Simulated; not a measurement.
# AlP (F-43m): modes against biaxial strain in the (001) plane, part 2 of 2

Wanted: the shifts of the zone-centre modes of AlP (F-43m) with strain.

DFT LDA, scalar-relativistic, plane waves, PAW; PAW set soft_1.

So far, highest optical mode at the zone centre (no LO-TO term) (cm⁻¹): step 4 (zone-centre response at rest) 440; step 6 (strain 4 %) 422.

The database entry behind the starting cell differs from later determinations by our own check (0.1 to 0.3 % short, probably kX units), so it need not match the best structure at ambient conditions.

## 8. Modes of this member: biaxial strain of -4 % in the (001) plane

The zone-centre modes follow for biaxial strain of -4 % in the (001) plane, with the response to a field.

Contents of input.yaml:

```yaml
crystal:
  lattice:
    - [0.0, 2.608271051, 2.824438059]
    - [2.608271051, 0.0, 2.824438059]
    - [2.608271051, 2.608271051, 0.0]
  atoms:
    - { symbol: Al, position: [0.0, 0.0, 0.0] }
    - { symbol: P, position: [0.75, 0.75, 0.75] }
kpoints:
  mp_grid: { grid: [12, 12, 12] }
hamiltonian:
  xc: lda
  pseudopotentials: { kind: paw, paw: { folder: soft_1 }, xc_functional: pbe }
scf:
  occupations: { method: fixed }
output:
  eigenvalues: true
phonons:
  method: dfpt
  dielectric: true
  rigid_motions: translations
```

Command:

```sh
dft run input.yaml --threads 4 --pin off --max-ram 10240MiB --backend cpu --events-out ev --progress --plain --runs-dir out
```

Wall time 36 s (4 threads of Intel Xeon Platinum 8488C (Sapphire Rapids), shared host); peak memory 1.1 GiB; 2.2 min of CPU time.

This step gave:

| Property | Result |
| --- | --- |
| sum-rule residual before enforcement | 5.48e-5 eV/Å² |
| miss of the charge sum rule | 8.25e-4 e |
| estimated error of the dielectric tensor | 0.02456 |
| estimated error of the Born charges | 0.008704 e |
| highest optical mode at the zone centre (no LO-TO term) | 470.4 cm⁻¹ |
| lowest optical zone-centre mode | 453.5 cm⁻¹ |
| mean high-frequency dielectric constant | 8.407 |
| largest Born charge (third of the trace) | 2.213 e |
| mean static dielectric constant | 10.47 |
| top of the zone-centre spectrum with the field | 529.7 cm⁻¹ |

Without the LO-TO term. Patterns of degenerate modes are one choice out of their space. Modes at Γ, with each element's share of the kinetic energy:

```csv
mode,frequency (cm⁻¹),symmetry,Al %,P %
1,0.0,acoustic,47,53
2,0.0,acoustic,47,53
3,0.0,acoustic,47,53
4,453.5,E,53,47
5,453.5,E,53,47
6,470.4,B2,53,47
```

Transverse modes. Lines of the infrared spectrum (strongest = 100):

```csv
position (cm⁻¹),label,relative intensity
454,E,100
470,B2,65
```

Without the LO-TO term the lowest optical mode is real, 454 cm⁻¹, and the highest lies at 470.4 cm⁻¹.

For the highest optical mode at the zone centre (no LO-TO term), step 4 gave 440 cm⁻¹; this run, with strain -4 %, gives 470 cm⁻¹ (+7 %).

## 9. All members side by side

The members are set side by side, also those not shown above.

Stress is positive in compression; energies are extrapolated to zero smearing, and E0 is that at rest; the axis is the normal of the plane; the edges not held and the atoms are relaxed in each cell. State of the crystal along the series:

```
strain (%)  in-plane stress (GPa)  free strain along [001] (%)  E - E0 (meV/atom)  gap on mesh (eV)  ε∞ along the axis  ε∞ across the axis, mean  ε0 along the axis  ε0 across the axis, mean  largest Born charge in size, a third of the trace (e)  top mode with the field, highest of q along x, y and z (cm⁻¹)
        -4                  5.895                        3.956              28.25              1.05              8.704                     8.258              11.03                     10.19                                                  2.213                                                          529.7
        -3                  4.283                        2.998              15.56             1.147              8.585                     8.254              10.87                     10.23                                                  2.211                                                          520.6
        -2                  2.767                        2.019              6.769             1.241              8.483                     8.264              10.72                     10.29                                                  2.211                                                          511.6
        -1                  1.341                        1.017              1.655             1.331              8.399                      8.29               10.6                     10.38                                                  2.213                                                          502.7
         0              -0.003553                            0                  0             1.419              8.332                     8.332              10.49                     10.49                                                  2.217                                                          493.9
         1                 -1.261                       -1.054              1.594             1.305              8.282                      8.39              10.41                     10.63                                                  2.225                                                          490.9
         2                 -2.441                       -2.135              6.235             1.196               8.25                     8.465              10.35                     10.81                                                  2.235                                                          487.6
         3                 -3.549                        -3.25              13.72             1.094              8.238                      8.56               10.3                     11.02                                                  2.247                                                          484.1
         4                 -4.588                       -4.399              23.87            0.9974              8.244                     8.676              10.29                     11.27                                                  2.263                                                          480.5
```

Without the LO-TO term; optical modes are counted from below at rest and tracked from member to member by their patterns, and modes that stay within 0.3 cm⁻¹ of each other stand once; labels, where given, are those at rest; the edges not held and the atoms are relaxed in each cell. Optical modes along the series:

| strain (%) | optical mode 1 T2, singlet (cm⁻¹) | optical mode 2 T2, doublet (cm⁻¹) |
| --- | --- | --- |
| -4 | 470.4 | 453.5 |
| -3 | 462.7 | 450.7 |
| -2 | 455.1 | 447.5 |
| -1 | 447.6 | 444 |
| 0 | 440.1 | 440.1 |
| 1 | 432.8 | 436 |
| 2 | 425.7 | 431.5 |
| 3 | 418.6 | 426.7 |
| 4 | 411.6 | 421.5 |

Value and slope at zero strain of a cubic (a lower polynomial where under five rows exist) through the rows within 2 % of rest. Slopes at rest:

| mode | frequency (cm⁻¹) | shift per percent of strain (cm⁻¹) | shift per GPa of compressive stress (cm⁻¹) |
| --- | --- | --- | --- |
| optical mode 1 T2, singlet | 440.1 | -7.36 | 5.66 |
| optical mode 2 T2, doublet | 440.1 | -4.03 | 3.1 |

## 10. Outcome

```yaml
members: 9
highest_optical_mode_at_the_zone_centre_no_lo_to_term_at_rest: 440.1 cm⁻¹
biaxial_modulus_in_the_001_plane: 130 GPa
optical_mode_1_t2_singlet_shift_per_percent: -7.36 cm⁻¹
optical_mode_2_t2_doublet_shift_per_percent: -4.03 cm⁻¹
```

In words: The stress changes by 1.30 GPa for each percent, a biaxial modulus of 130 GPa in the (001) plane. For each percent the free edge responds with -1.03 %. The strain lowers the symmetry: the level at 440.1 cm⁻¹ splits, into 470.4 and 453.5 cm⁻¹ at -4 %. The fastest shift in the table of slopes is -7.4 cm⁻¹ for each percent (optical mode 1 T2, singlet), or 5.7 cm⁻¹ for each GPa of compressive stress. For small strain, the measured shift of a line that Raman or infrared light can see, divided by its slope, estimates the stress, if the state of stress is of this kind. For infrared-active modes these slopes hold for the transverse lines; longitudinal ones carry the field and shift otherwise. These are harmonic frequencies at zero temperature: anharmonic shifts, linewidths and thermal expansion are left out. The PAW files were made for PBE; the program adapts parts of them to the functional of the run, but their partial waves stay those of PBE, an approximation that was not tested in this session. Only the zone centre was solved, so an instability at another wavevector cannot show here.

[Logs are printed without paths, hosts, clocks, repeated set-up lines and the standing remarks that a program may print on its own settings, such as how far it seeks lower states.]

[Hosts, paths, dates, database ids (printed as entryN), source tags and the programs' standing remarks are cut or masked in the printed files.]
